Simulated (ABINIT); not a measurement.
# Rhodium (Fm-3m): electron-phonon coupling

Wanted: the coupling constant λ of Rhodium (Fm-3m) at ambient pressure.

Calculated with ABINIT 10.8.3; DFT LDA, scalar-relativistic, plane waves, PseudoDojo norm-conserving pseudopotentials.

The database entry behind the starting cell differs from later determinations by our own check (an axis about 0.2 % short against later determinations), so it need not match the best structure at ambient conditions.

### Step 1. Set-up

It takes space group Fm-3m (No. 225, cubic). The conventional cell has a = 3.796 Å, b = 3.796 Å, c = 3.796 Å, α = 90.00°, β = 90.00°, γ = 90.00°. Nearest to Rh lie 12 Rh at 2.68 Å.

### Step 2. A probe with smearing

A first run with smearing and empty bands tells whether the crystal has a gap, which decides between fixed occupations and smearing later on.

The input, probe.abi:

```
# ground state
tolvrs 1.0d-08
prtden 1
prtwf 1

# basis, mesh and filling
ecut 40.0
ngkpt 8 8 8
nshiftk 1
shiftk 0.0 0.0 0.0
istwfk *1
occopt 7
tsmear 0.005
nband 15
nstep 100
diemac 9.0
prtebands 0
prtgsr 0

# cell and atoms
acell 5.071959174 5.071959174 5.071959174
rprim 
    0.0 0.7071067812 0.7071067812
    0.7071067812 0.0 0.7071067812
    0.7071067812 0.7071067812 0.0
ntypat 1
znucl 45
natom 1
typat 1
xred 
    0.0 0.0 0.0
pp_dirpath "./pseudo"
pseudos "Rh.upf"
```

The run is started by

```sh
> OMP_NUM_THREADS=1 mpirun -n 8 abinit probe.abi > probe.log
```

Numbers of over 12 decimals in the logs are rounded to 6 here.

probe.abo, the main output file:

```text
[banners, grids, parts of the stress and lines that vanish by symmetry left out]
- input  file    -> probe.abi
- output file    -> probe.abo
- root for input  files -> probei
[...]
Symmetries : space group Fm -3 m (#225); Bravais cF (face-center cubic)
[...]
mpw =        1139          nfft =       27000          nkpt =          29
[...]
== DATASET  1 ==================================================================
[...]
cutoff_energies: {ecut:  40.0, pawecutdg:  -1.0, }
[...]
ETOT  1  -117.25928088746    -1.173E+02 2.103E-01 1.267E+02
 ETOT  2  -117.28302855856    -2.375E-02 7.621E-03 1.429E+02
 ETOT  3  -117.32080175691    -3.777E-02 7.400E-03 3.670E-02
 ETOT  4  -117.32081845222    -1.670E-05 1.147E-03 5.005E-05
 ETOT  5  -117.32081846261    -1.039E-08 3.607E-04 2.595E-07
 ETOT  6  -117.32081846268    -6.708E-11 9.348E-05 4.176E-08
 ETOT  7  -117.32081846269    -9.038E-12 7.438E-05 2.095E-10
 At SCF step    7       vres2   =  2.09E-10 < tolvrs=  1.00E-08 =>converged.
[...]
sigma(1 1)=  3.23886324E-04  sigma(3 2)=  0.00000000E+00
  sigma(2 2)=  3.23886324E-04  sigma(3 1)=  0.00000000E+00
  sigma(3 3)=  3.23886324E-04  sigma(2 1)=  0.00000000E+00
[...]
convergence: {deltae: -9.038E-12, res2:  2.095E-10, residm:  7.438E-05, diffor: null, }
etotal    :  -1.17320818E+02
[...]
sigma(1 1)=  3.23886324E-04  sigma(3 2)=  0.00000000E+00
  sigma(2 2)=  3.23886324E-04  sigma(3 1)=  0.00000000E+00
  sigma(3 3)=  3.23886324E-04  sigma(2 1)=  0.00000000E+00
[...]
- sigma(1 1)=  9.52906465E+00  sigma(3 2)=  0.00000000E+00
- sigma(2 2)=  9.52906465E+00  sigma(3 1)=  0.00000000E+00
- sigma(3 3)=  9.52906465E+00  sigma(2 1)=  0.00000000E+00
[...]
fcart     -0.0000000000E+00 -0.0000000000E+00 -0.0000000000E+00
           strten      3.2388632417E-04  3.2388632417E-04  3.2388632417E-04
================================================================================

[key lines of the parts left out:]
pressure_GPa:  -9.5291E+00
```

The job ended after 3 s (8 MPI ranks of Arm Neoverse V2, shared host; 23 s of CPU time).

This step gave:

```
volume per atom   : 13.67 Å³
pressure          : -9.529 GPa
gap on the k-mesh : 0 eV
```

No gap opens on this mesh, so smearing is kept; the printed pressure holds the stress of the finite basis too.

### Step 3. Relaxation

The harmonic expansion needs vanishing forces, and a free crystal bears no stress, so cell and atoms are brought to rest. Stress is more sensitive to the basis than forces are: the last 3 Ha under the cutoff are smoothed with ecutsm, and the cutoff is raised above that of the later runs.

The input, relax.abi:

```
# relaxation
ionmov 2
optcell 2
dilatmx 1.08
ntime 40
tolmxf 1.0d-05
tolvrs 1.0d-14
prtwf 0
prtden 0
chksymtnons 0

# basis, mesh and filling
ecut 49.0
ecutsm 3.0
ngkpt 12 12 12
nshiftk 1
shiftk 0.0 0.0 0.0
istwfk *1
occopt 7
tsmear 0.01
nband 15
nstep 100
diemac 1000000.0
prtebands 0
prtgsr 0

# cell and atoms
acell 5.071959174 5.071959174 5.071959174
rprim 
    0.0 0.7071067812 0.7071067812
    0.7071067812 0.0 0.7071067812
    0.7071067812 0.7071067812 0.0
ntypat 1
znucl 45
natom 1
typat 1
xred 
    0.0 0.0 0.0
pp_dirpath "./pseudo"
pseudos "Rh.upf"
```

The run is started by

```sh
> OMP_NUM_THREADS=1 mpirun -n 8 abinit relax.abi > relax.log
```

relax.abo, the main output file:

```text
[banners, grids, parts of the stress and lines that vanish by symmetry left out]
- input  file    -> relax.abi
- output file    -> relax.abo
- root for input  files -> relaxi
[...]
Symmetries : space group Fm -3 m (#225); Bravais cF (face-center cubic)
[...]
mpw =        1932          nfft =       46656          nkpt =          72
[...]
== DATASET  1 ==================================================================
[...]
cutoff_energies: {ecut:  49.0, pawecutdg:  -1.0, }
[...]
ETOT  1  -117.25636376585    -1.173E+02 3.242E-01 2.169E+02
 ETOT  2  -117.28975387034    -3.339E-02 1.134E-02 2.126E+02
 ETOT  3  -117.32295336589    -3.320E-02 6.439E-03 5.577E-02
 ETOT  4  -117.32296454119    -1.118E-05 3.397E-03 1.401E-03
 ETOT  5  -117.32296473005    -1.889E-07 1.024E-03 1.590E-05
[...]
At SCF step   10       vres2   =  2.40E-17 < tolvrs=  1.00E-14 =>converged.
[...]
sigma(1 1)=  3.05448577E-04  sigma(3 2)=  0.00000000E+00
  sigma(2 2)=  3.05448577E-04  sigma(3 1)=  0.00000000E+00
  sigma(3 3)=  3.05448577E-04  sigma(2 1)=  0.00000000E+00
[...]
convergence: {deltae:  2.558E-13, res2:  2.404E-17, residm:  3.286E-04, diffor: null, }
etotal    :  -1.17322965E+02
[...]
ETOT  1  -117.30966258282    -1.173E+02 4.031E-02 9.736E+01
[...]
At SCF step    9       vres2   =  8.65E-15 < tolvrs=  1.00E-14 =>converged.
[...]
sigma(1 1)=  3.36779484E-05  sigma(3 2)=  0.00000000E+00
  sigma(2 2)=  3.36779484E-05  sigma(3 1)=  0.00000000E+00
  sigma(3 3)=  3.36779484E-05  sigma(2 1)=  0.00000000E+00
[...]
convergence: {deltae:  3.695E-13, res2:  8.653E-15, residm:  8.100E-05, diffor: null, }
etotal    :  -1.17323401E+02
[...]
ETOT  1  -117.32321553805    -1.173E+02 7.321E-05 1.371E+00
[...]
At SCF step    8       vres2   =  7.50E-17 < tolvrs=  1.00E-14 =>converged.
[...]
sigma(1 1)= -1.86659713E-06  sigma(3 2)=  0.00000000E+00
  sigma(2 2)= -1.86659713E-06  sigma(3 1)=  0.00000000E+00
  sigma(3 3)= -1.86659713E-06  sigma(2 1)=  0.00000000E+00
[...]
convergence: {deltae:  4.377E-12, res2:  7.501E-17, residm:  1.953E-05, diffor: null, }
etotal    :  -1.17323405E+02
[...]
ETOT  1  -117.32340489801    -1.173E+02 1.350E-05 3.739E-03
[...]
ETOT  6  -117.32340541367     4.405E-12 7.779E-06 1.569E-13
 ETOT  7  -117.32340541367    -1.137E-13 1.010E-05 9.980E-17
 At SCF step    7       vres2   =  9.98E-17 < tolvrs=  1.00E-14 =>converged.
[...]
sigma(1 1)=  1.01940243E-08  sigma(3 2)=  0.00000000E+00
  sigma(2 2)=  1.01940243E-08  sigma(3 1)=  0.00000000E+00
  sigma(3 3)=  1.01940243E-08  sigma(2 1)=  0.00000000E+00
[...]
convergence: {deltae: -1.137E-13, res2:  9.980E-17, residm:  1.010E-05, diffor: null, }
etotal    :  -1.17323405E+02
[...]
At Broyd/MD step   4, gradients are converged :
[...]
sigma(1 1)=  1.01940243E-08  sigma(3 2)=  0.00000000E+00
  sigma(2 2)=  1.01940243E-08  sigma(3 1)=  0.00000000E+00
  sigma(3 3)=  1.01940243E-08  sigma(2 1)=  0.00000000E+00
[...]
- sigma(1 1)=  2.99918550E-04  sigma(3 2)=  0.00000000E+00
- sigma(2 2)=  2.99918549E-04  sigma(3 1)=  0.00000000E+00
- sigma(3 3)=  2.99918550E-04  sigma(2 1)=  0.00000000E+00
[...]
fcart     -0.0000000000E+00 -0.0000000000E+00 -0.0000000000E+00
           strten      1.0194024305E-08  1.0194024277E-08  1.0194024298E-08
================================================================================

[key lines of the parts left out:]
pressure_GPa:  -2.9992E-04
Total energy (etotal) [Ha]= -1.17323405413668E+02
```

The job ended after 24 s (8 MPI ranks; 3.2 min of CPU time).

The steps of the relaxation:

```
step  energy less that of the first step (eV)  largest force (eV/Å)  volume (Å³)
   1                                   0.0000                0.0000        13.67
   2                                  -0.0119                0.0000        13.30
   3                                  -0.0120                0.0000        13.25
   4                                  -0.0120                0.0000        13.26
```

```csv
"conventional cell, symmetrised",before,after,change
a (Å),3.796,3.757,-1.0 %
b (Å),3.796,3.757,-1.0 %
c (Å),3.796,3.757,-1.0 %
volume (Å³/atom),13.67,13.26,-3.0 %
```

Final coordinates:

```
Rh
1.0
     0.00000    1.87848    1.87848
     1.87848    0.00000    1.87848
     1.87848    1.87848    0.00000
Rh
1
Direct
  0.00000 0.00000 0.00000
```

Numbers from this step:

```yaml
volume_per_atom: 13.26 Å³
pressure: -3.00e-4 GPa
```

The volume changes by -3.0 % in this run and stands -3.0 % from the first cell.

### Step 4. Ground state

The response is built on these wavefunctions, so the potential is converged far more tightly than an energy would need. Smearing stays on, as the first look found no gap above 0.3 eV.

The input, gs.abi:

```
# ground state
tolvrs 1.0d-16
prtden 1
prtwf 1

# basis, mesh and filling
ecut 40.0
ngkpt 12 12 12
nshiftk 1
shiftk 0.0 0.0 0.0
istwfk *1
occopt 7
tsmear 0.01
nband 15
nstep 100
diemac 1000000.0
prtebands 0
prtgsr 0

# cell and atoms
acell 5.020191108 5.020191108 5.020191108
rprim 
    0.0 0.7071067812 0.7071067812
    0.7071067812 0.0 0.7071067812
    0.7071067812 0.7071067812 0.0
ntypat 1
znucl 45
natom 1
typat 1
xred 
    0.0 0.0 0.0
pp_dirpath "./pseudo"
pseudos "Rh.upf"
```

The run is started by

```sh
> OMP_NUM_THREADS=1 mpirun -n 8 abinit gs.abi > gs.log
```

gs.abo, the main output file:

```text
[banners, grids, parts of the stress and lines that vanish by symmetry left out]
- input  file    -> gs.abi
- output file    -> gs.abo
- root for input  files -> gsi
[...]
Symmetries : space group Fm -3 m (#225); Bravais cF (face-center cubic)
[...]
mpw =        1106          nfft =       27000          nkpt =          72
[...]
== DATASET  1 ==================================================================
[...]
cutoff_energies: {ecut:  40.0, pawecutdg:  -1.0, }
[...]
ETOT  1  -117.26089470555    -1.173E+02 1.608E-01 1.255E+02
 ETOT  2  -117.29140293315    -3.051E-02 1.454E-02 1.203E+02
 ETOT  3  -117.32312646887    -3.172E-02 6.660E-03 1.075E-02
 ETOT  4  -117.32313361819    -7.149E-06 2.047E-03 6.020E-04
 ETOT  5  -117.32313375990    -1.417E-07 1.212E-03 3.239E-06
[...]
ETOT  9  -117.32313376078    -5.684E-14 1.603E-04 5.775E-15
 ETOT 10  -117.32313376077     5.400E-12 2.961E-04 9.236E-20
 At SCF step   10       vres2   =  9.24E-20 < tolvrs=  1.00E-16 =>converged.
[...]
sigma(1 1)=  4.39316546E-05  sigma(3 2)=  0.00000000E+00
  sigma(2 2)=  4.39316546E-05  sigma(3 1)=  0.00000000E+00
  sigma(3 3)=  4.39316546E-05  sigma(2 1)=  0.00000000E+00
[...]
convergence: {deltae:  5.400E-12, res2:  9.236E-20, residm:  2.961E-04, diffor: null, }
etotal    :  -1.17323134E+02
[...]
sigma(1 1)=  4.39316546E-05  sigma(3 2)=  0.00000000E+00
  sigma(2 2)=  4.39316546E-05  sigma(3 1)=  0.00000000E+00
  sigma(3 3)=  4.39316546E-05  sigma(2 1)=  0.00000000E+00
[...]
- sigma(1 1)=  1.29251390E+00  sigma(3 2)=  0.00000000E+00
- sigma(2 2)=  1.29251390E+00  sigma(3 1)=  0.00000000E+00
- sigma(3 3)=  1.29251390E+00  sigma(2 1)=  0.00000000E+00
[...]
fcart     -0.0000000000E+00 -0.0000000000E+00 -0.0000000000E+00
           strten      4.3931654597E-05  4.3931654597E-05  4.3931654597E-05
================================================================================

[key lines of the parts left out:]
pressure_GPa:  -1.2925E+00
```

Elapsed: 5.8 s, on 8 MPI ranks; 46 s of CPU time.

Read from the output:

```
pressure : -1.293 GPa
```

The cell stands at -1.3 GPa: the relaxation ran with a smoothed and higher cutoff, and the difference is a stress of the finite basis.

(Part 1 of 5 ends here.)

[Host names and launcher messages were left out of these logs when they were recorded.]

[Logs are printed without paths, hosts, clocks, repeated set-up lines and the standing remarks that a program may print on its own settings, such as how far it seeks lower states.]

[Hosts, paths, dates, database ids (printed as entryN), source tags and the programs' standing remarks are cut or masked in the printed files.]
